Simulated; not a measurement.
**NiTe2 (Melonite): does it carry moments?**

Several magnetic starts are tried on NiTe2 (Melonite).

Main program and level: unnamed code; PBEsol with U = 4.8 eV on Ni d, ortho-atomic projectors; plane waves, U on orthogonalised atomic orbitals unless named otherwise, collinear spin, no spin–orbit coupling.

The database entry behind the starting cell differs from later determinations by our own check (c about 0.7 % long), so it need not match the best structure at ambient conditions.

**1. The structure**

Symmetry: P-3m1, No. 164, trigonal system. The conventional cell has a = 3.861 Å, b = 3.861 Å, c = 5.297 Å, α = 90.00°, β = 90.00°, γ = 120.00°. Nearest to Ni lie 6 Te at 2.59 Å. Nearest to Te lie 3 Ni at 2.59 Å. Farther neighbours and most contacts between anions are not listed.

**2. Which atoms carry moments**

One run in the crystal's own cell, under PBEsol with U = 4.8 eV on Ni d, ortho-atomic projectors, shows which elements keep a moment. Transition or f elements with 0.3 μB or more enter the spin model; moments induced on other atoms do not.

The input, input.yaml:

```yaml
crystal:
  lattice:
    - [3.861, 0.0, 0.0]
    - [-1.9305, 3.343724084, 0.0]
    - [0.0, 0.0, 5.297]
  atoms:
    - { symbol: Ni, position: [0.0, 0.0, 0.0], spin: 2.0 }
    - { symbol: Te, position: [0.333333333, 0.666666667, 0.25] }
    - { symbol: Te, position: [0.666666667, 0.333333333, 0.75] }
magnetization:
  spin_polarized: true
kpoints:
  mp_grid: { grid: [8, 8, 5] }
hamiltonian:
  xc: pbesol
  hubbard:
    sites: [{ species: Ni, l: d, u_eff: 4.8 }]
    projectors: ortho-atomic
scf:
  occupations: { method: fermi_dirac, width: 0.05 }
output:
  eigenvalues: true
```

Launch:

```console
dft run input.yaml --threads 4 --pin off --max-ram 8192MiB --backend cpu --events-out ev --progress --plain --runs-dir out
```

Numbers of over 12 decimals in the logs are rounded to 6 here.

Log:

```text
Engine: dft, x86_64-unknown-linux-gnu
Pseudopotentials: kind: paw
Pseudopotential: Ni, paw, valence charge 18, recommended cutoff 420 eV (normal), Ni.paw
Pseudopotential: Te, paw, valence charge 16, recommended cutoff 420 eV (normal), Te.paw
Functional definition: PBEsol
  exchange = pbesol_x
  correlation = pbesol_c
Crystal: 3 atoms, lattice volume = 68.385 Å³
Basis set: ecut = 420 eV, 1325 PW (Γ)
Bands: 32, of which v1, the nominal top of the filled ones, is band 25 counted from 1 (24 counted from 0)
Symmetry: 12 space group operations
Space group: P-3m1 (ITA 164), of the structure as read, at distance tolerance 4.1e-5 Å
Magnetic group: BNS 164.85 (UNI 1315), of the structure as read, at distance tolerance 4.1e-5 Å
k-points: 40 of 320
Non-local potential: Ni, projectors of the file, l = 0: 3, l = 1: 2, l = 2: 3, l = 3: 1
Non-local potential: Te, projectors of the file, l = 0: 2, l = 1: 2, l = 2: 2, l = 3: 2
PAW form: soft (Blöchl's): semilocal exchange-correlation on the pseudo side does not see the compensation charge
PAW frozen core: Ni, regenerated for the run's functional, and the local potential with it (the file was generated under x = pbe(κ = 0.804, μ = 0.219515), c = pbe(β = 0.066725))
PAW frozen core: Te, regenerated for the run's functional, and the local potential with it (the file was generated under x = pbe(κ = 0.804, μ = 0.219515), c = pbe(β = 0.066725))
PAW one-centre angular grid: Ni, 590 points (default); XC on 64 Gauss nodes
PAW one-centre angular grid: Te, 590 points (default); XC on 64 Gauss nodes
Initial density: superposition of atomic densities (chi_scale 0.1, normalization cell)
Starting moments: Σ|m| = 2 μB on 1 of 3 sites
Initial wavefunctions: pseudopotential atomic-orbital guess
Functional: x = pbesol(κ = 0.804, μ = 0.123457), c = pbesol(β = 0.046)
SCF iter   1: F=—  HF=-19607.704620 eV  |F-HF|=—  |Δ(HF+E_count)|=         —  Δρ=1.66e-1 (↑2.13e-2 ↓1.66e-1)  dr2=1.73e1  dr2_m=5.09e0  M=0.257 μB ∫|m|=0.380 μB  β_m=0.30  ethr=3.10e-3  ⟨swp⟩=6.9  Hψ=10835  notcnv=0  defer=20
preconditioner: auto → Kerker (q_TF=auto, 2.590 Å⁻¹)  [metal: Δε(μ)=0.011 eV  Ē_g=10.847 eV  σ=0.050 eV  W_gap=0.05  n_scr=22 (ndim 8)  ℏωp=21.1 eV  f_vac=0.004  D(μ)=1.48/eV (n_scr^D=8)]
spin=Collinear: Kerker preconditioning applied to the charge; magnetization (m = ρ↑ − ρ↓) channel mixes plain (no charge-response kernel on spin).
SCF iter   2: F=—  HF=-19606.713290 eV  |F-HF|=—  |Δ(HF+E_count)|=   9.91e-1  Δρ=5.74e-2 (↑5.74e-2 ↓4.14e-2)  dr2=1.35e0  dr2_m=1.30e0  M=0.466 μB ∫|m|=0.721 μB  β_m=0.30  ethr=3.10e-3  ⟨swp⟩=3.6  Hψ=6159  notcnv=0  defer=99
[...]
Mixer restart at iter 8: flushing history
spin-set hold released at iteration 8 (site moments contracting): the magnetisation degrees of freedom join the quasi-Newton model from the next iteration; the mixer history was flushed
SCF iter   9: F=—  HF=-19606.698094 eV  |F-HF|=—  |Δ(HF+E_count)|=   1.19e-2  Δρ=8.94e-3 (↑8.04e-3 ↓8.94e-3)  dr2=2.00e-3  dr2_m=4.50e-2  M=0.347 μB ∫|m|=0.572 μB  β_m=0.52  ethr=1.35e-4  ⟨swp⟩=2.0  Hψ=3192  notcnv=0  defer=99
[...]
SCF 1 converged in 21 iterations: F = -19606.720493 eV  dr2 = 2.98e-10
[...]
Symmetry: 1 space group operations
k-points: 162 of 320 (time reversal used)
[...]
spin=Collinear: Kerker preconditioning applied to the charge; magnetization (m = ρ↑ − ρ↓) channel mixes plain (no charge-response kernel on spin).
[...]
SCF 2 converged in 16 iterations: F = -19606.720493 eV  dr2 = 2.39e-8
an SCF from ferromagnetic starting moments (2.00, 0.00, 0.00 Bohr magnetons, atom by atom) closed no lower than the state that the run had reached (+0.00 meV in free energy), which stands; the SCF set out from the atoms and, under a Hubbard term, can stand on another filling of the shells than the run's state, so that by this SCF it is not known whether that order lies lower
SCF converged after 21 iterations
Magnetization: 0.2052 μB (25.1026 up, 24.8974 down)
Absolute magnetization: 0.2495 μB (∫|ρ↑−ρ↓|, with the PAW one-centre terms)
Spin contamination: 0.0190 ħ² per cell (⟨S²⟩ above its minimum at these occupations)
Per-site moments (μB) at R_I (Å): [(0.189607, 1.069541), (0.00105357, 1.069541), (0.00105357, 1.069541)]
Free energy (F): -19606.720493 eV
Harris-Foulkes:  -19606.720493 eV  (|F-HF|=4.00e-11)
Internal energy: -19606.704200 eV  (E = F + TS)
E sigma→0 (E₀):  -19606.712346 eV
Entropy (-TS):   -0.016293 eV (-5.431 meV/atom)
Fermi energy:    11.968492 eV
--- Per-component energies (eV) ---
  E_band       = -825.105105
  E_kinetic    = 648.654861
  E_local      = -7053.867204  (includes V_loc(G=0)·N_el)
  E_nonlocal   = 29.526600
  E_hartree    = 3592.276804
  E_xc         = -331.387808
  E_vxc        = -317.930603  (∫ρ·V_xc dr)
  E_hubbard    = 1.913828  (on-site DFT+U / exact-exchange correction)
  E_vhub       = -17.852989  (the Hubbard potential's part of the band-sum identity)
  E_paw        = -10772.241339  (= ΣΔE_a)
  E_vpaw       = -1298.190749  (= ΣTr[D̂ρ^β])
  E_aug_tail   = 0.000170  (compensation charges beyond the density's cutoff)
  E_ewald      = -5722.527031
  E_core_change = 0.946919  (= ΣΔE_core)
  E_smearing   = -0.016293  (= −TS)
  E_closure    = -0.000000  (closes the sum)
  Σ components = -19606.720493   (vs F -19606.720493, Δ=0.00e0)
--- Band table (eV; the first three rows and the last of 80) ---
  k-point 0 ↑: bands = [... 21 lower, 9.3338, 12.4081, 12.4081, 12.8263, 12.8263, 14.3428, 15.6394, 17.5925, ... 3 higher]
  k-point 1 ↑: bands = [... 21 lower, 9.4080, 12.1243, 12.1243, 13.1754, 13.1754, 13.3701, 15.8911, 17.9467, ... 3 higher]
  k-point 2 ↑: bands = [... 21 lower, 9.8633, 11.5566, 11.8729, 11.8729, 13.5501, 13.5501, 16.5468, 17.6888, ... 3 higher]
  k-point 39 ↓: bands = [... 21 lower, 9.1533, 9.3437, 9.5445, 9.8616, 13.5679, 14.0809, 18.0153, 19.1939, ... 3 higher]
Occupation matrices written to <dir>
```

Run time: 15 s. Hardware: 4 threads of Intel Xeon 6975P-C (Granite Rapids), shared host; peak memory 0.9 GiB.

Spin moment in the sphere by atom:

```tsv
atom	spin moment in the sphere (μB)
Ni1	0.190
Te2	0.001
Te3	0.001
```

The run ends ferromagnetic; no element reaches 0.3 μB.

**3. Parallel start**

The parallel start is run again with a narrower occupation width, which is kinder to small moments.

Edit input.yaml of step 2 so:

```diff
@@ -19,3 +19,3 @@
 scf:
-  occupations: { method: fermi_dirac, width: 0.05 }
+  occupations: { method: fermi_dirac, width: 0.04 }
 output:
```

Log:

```text
[...]
Crystal: 3 atoms, lattice volume = 68.385 Å³
Basis set: ecut = 420 eV, 1325 PW (Γ)
Bands: 32, of which v1, the nominal top of the filled ones, is band 25 counted from 1 (24 counted from 0)
Symmetry: 12 space group operations
[...]
k-points: 40 of 320
[...]
Starting moments: Σ|m| = 2 μB on 1 of 3 sites
[...]
SCF iter   1: F=—  HF=-19607.702440 eV  |F-HF|=—  |Δ(HF+E_count)|=         —  Δρ=1.66e-1 (↑2.13e-2 ↓1.66e-1)  dr2=1.73e1  dr2_m=5.09e0  M=0.259 μB ∫|m|=0.380 μB  β_m=0.30  ethr=3.10e-3  ⟨swp⟩=7.0  Hψ=10897  notcnv=0  defer=10
[...]
SCF iter  21: F=-19606.717623 eV  HF=-19606.717623 eV  |F-HF|=1.82e-11  |Δ(HF+E_count)|=   2.67e-9  Δρ=2.80e-7 (↑1.43e-7 ↓2.80e-7)  dr2=1.17e-10  dr2_m=1.21e-11  M=0.245 μB ∫|m|=0.294 μB  ethr=5.60e-12  ⟨swp⟩=1.1  Hψ=6902  notcnv=0
SCF 1 converged in 21 iterations: F = -19606.717623 eV  dr2 = 1.17e-10
[...]
Symmetry: 1 space group operations
k-points: 162 of 320 (time reversal used)
[...]
SCF 2 converged in 16 iterations: F = -19606.717623 eV  dr2 = 9.74e-10
[...]
SCF converged after 21 iterations
Magnetization: 0.2445 μB (25.1223 up, 24.8777 down)
Absolute magnetization: 0.2944 μB (∫|ρ↑−ρ↓|, with the PAW one-centre terms)
[...]
Per-site moments (μB) at R_I (Å): [(0.224065, 1.069541), (0.00182695, 1.069541), (0.00182695, 1.069541)]
Free energy (F): -19606.717623 eV
[...]
Internal energy: -19606.707730 eV  (E = F + TS)
E sigma→0 (E₀):  -19606.712677 eV
Entropy (-TS):   -0.009894 eV (-3.298 meV/atom)
Fermi energy:    11.973509 eV
[...]
--- Band table (eV; the first three rows and the last of 80) ---
  k-point 0 ↑: bands = [... 21 lower, 9.3071, 12.4086, 12.4086, 12.8074, 12.8074, 14.3450, 15.6381, 17.5874, ... 3 higher]
  k-point 1 ↑: bands = [... 21 lower, 9.3839, 12.1229, 12.1229, 13.1587, 13.1587, 13.3716, 15.8897, 17.9415, ... 3 higher]
  k-point 2 ↑: bands = [... 21 lower, 9.8538, 11.5545, 11.8733, 11.8733, 13.5318, 13.5318, 16.5451, 17.6860, ... 3 higher]
  k-point 39 ↓: bands = [... 21 lower, 9.1614, 9.3477, 9.5755, 9.8827, 13.5810, 14.0931, 18.0171, 19.1962, ... 3 higher]
Occupation matrices written to <dir>
```

The job ended after 16 s (4 threads; peak memory 0.89 GiB; 58 s of CPU time).

Spin moment in the sphere by atom:

```tsv
atom	spin moment in the sphere (μB)
Ni1	0.224
Te2	0.002
Te3	0.002
```

The run ends ferromagnetic.

**4. Compensated q=(0,1/2,1/2) +− start**

Some crystals lose a parallel moment but keep an opposed one, so this pattern is tried.

input.yaml, the sections that differ from step 3:

```yaml
crystal:
  lattice:
    - [3.861, 0.0, 0.0]
    - [-3.861, 6.687448168, 0.0]
    - [-1.9305, 3.343724084, 5.297]
  atoms:
    - { symbol: Ni, position: [0.0, 0.0, 0.0], spin: 2.0 }
    - { symbol: Ni, position: [0.0, 0.5, 0.0], spin: -2.0 }
    - { symbol: Te, position: [0.333333333, 0.2083333335, 0.25] }
    - { symbol: Te, position: [0.333333333, 0.7083333335, 0.25] }
    - { symbol: Te, position: [0.666666667, 0.7916666665, 0.75] }
    - { symbol: Te, position: [0.666666667, 0.2916666665, 0.75] }
kpoints:
  mp_grid: { grid: [10, 5, 10] }
output:
  eigenvalues: true
  write_density: true
  write_potential: true
  elf: true
  volumetric_format: npy
# magnetization, hamiltonian, scf: as in step 3
```

Log:

```text
[...]
Crystal: 6 atoms, lattice volume = 136.770 Å³
Basis set: ecut = 420 eV, 2657 PW (Γ)
Bands: 63, of which v1, the nominal top of the filled ones, is band 50 counted from 1 (49 counted from 0)
Symmetry: 4 space group operations
[...]
k-points: 141 of 500
[...]
Starting moments: Σ|m| = 4 μB on 2 of 6 sites
[...]
k-point 1 ↑: bands = [... 46 lower, 11.4004, 12.3068, 12.3068, 12.5406, 13.0395, 13.0395, 13.2237, 14.0635, ... 9 higher]
  k-point 2 ↑: bands = [... 46 lower, 10.8768, 12.1322, 12.1322, 12.9392, 13.1240, 13.2614, 13.2614, 13.3712, ... 9 higher]
  k-point 140 ↓: bands = [... 46 lower, 9.7068, 9.7961, 10.2603, 10.8710, 11.7829, 12.3412, 13.1271, 13.8828, ... 9 higher]
Occupation matrices written to <dir>
[key lines of the parts left out:]
SCF converged after 22 iterations
Magnetization: 0.0000 μB (50.0000 up, 50.0000 down)
Free energy (F): -39213.442546 eV
Fermi energy:    12.001413 eV
```

Run time: 1.7 min. Hardware: 4 threads; peak memory 3.3 GiB.

No atom keeps a moment above 0.05 μB.

The run ends non-magnetic.

**5. Compensated q=(0,0,1/2) +− start**

Some crystals lose a parallel moment but keep an opposed one, so this pattern is tried.

This run holds the same structure in another cell (b 7.722 → 3.861 Å, c 6.555 → 10.594 Å, α 53.9 → 90.0°, β 107.1 → 90.0°).

input.yaml, the sections that differ from step 4:

```yaml
crystal:
  lattice:
    - [3.861, 0.0, 0.0]
    - [-1.9305, 3.343724084, 0.0]
    - [0.0, 0.0, 10.594]
  atoms:
    - { symbol: Ni, position: [0.0, 0.0, 0.0], spin: 2.0 }
    - { symbol: Ni, position: [0.0, 0.0, 0.5], spin: -2.0 }
    - { symbol: Te, position: [0.333333333, 0.666666667, 0.125] }
    - { symbol: Te, position: [0.333333333, 0.666666667, 0.625] }
    - { symbol: Te, position: [0.666666667, 0.333333333, 0.375] }
    - { symbol: Te, position: [0.666666667, 0.333333333, 0.875] }
kpoints:
  mp_grid: { grid: [8, 8, 3] }
output:
  eigenvalues: true
# magnetization, hamiltonian, scf: as in step 4
```

Log:

```text
[...]
Crystal: 6 atoms, lattice volume = 136.770 Å³
Basis set: ecut = 420 eV, 2687 PW (Γ)
Bands: 63, of which v1, the nominal top of the filled ones, is band 50 counted from 1 (49 counted from 0)
Symmetry: 12 space group operations
[...]
k-points: 25 of 192
[...]
Starting moments: Σ|m| = 4 μB on 2 of 6 sites
[...]
k-point 1 ↑: bands = [... 46 lower, 12.1694, 12.1892, 12.1892, 13.1890, 13.1890, 13.5490, 13.5490, 13.6248, ... 9 higher]
  k-point 2 ↑: bands = [... 46 lower, 11.6013, 11.6715, 11.9699, 12.5313, 12.7876, 13.2935, 13.5161, 14.1518, ... 9 higher]
  k-point 24 ↓: bands = [... 46 lower, 9.4555, 9.6341, 9.9039, 10.3490, 11.8916, 12.5014, 13.0156, 13.6754, ... 9 higher]
Occupation matrices written to <dir>
[key lines of the parts left out:]
SCF converged after 19 iterations
Magnetization: 0.0000 μB (50.0000 up, 50.0000 down)
Free energy (F): -39213.429934 eV
Fermi energy:    11.961815 eV
```

It took 56 s on 4 threads; peak memory 1.7 GiB.

No atom keeps a moment above 0.05 μB.

The run ends non-magnetic.

**6. Summary of results**

```yaml
start_parallel: ferromagnetic, largest moment 0.224 μB, 1.5 meV an atom
start_compensated_q_0_1_over_2_1_over_2: non-magnetic, largest moment 0 μB, 0.0 meV an atom
start_compensated_q_0_0_1_over_2: non-magnetic, largest moment 0 μB, 3.0 meV an atom
```

What this shows: NiTe2 (Melonite) kept no moment of 0.3 μB in the first parallel run. Of the further starts the lowest ends non-magnetic. Moments of this size hang on the mesh and the occupation width. Energies are taken at zero occupation width, and those of different cells carry their own mesh errors.

[Logs and program files are shortened in this print: banners, set-up blocks, solver, clock and traceback lines can be left out without a mark of their own.]

[Logs are printed without paths, hosts, clocks, repeated set-up lines and the standing remarks that a program may print on its own settings, such as how far it seeks lower states.]

[Hosts, paths, dates, database ids (printed as entryN), source tags and the programs' standing remarks are cut or masked in the printed files.]

[Where a cell is said to come from a database of computed structures, the database is the Materials Project.]
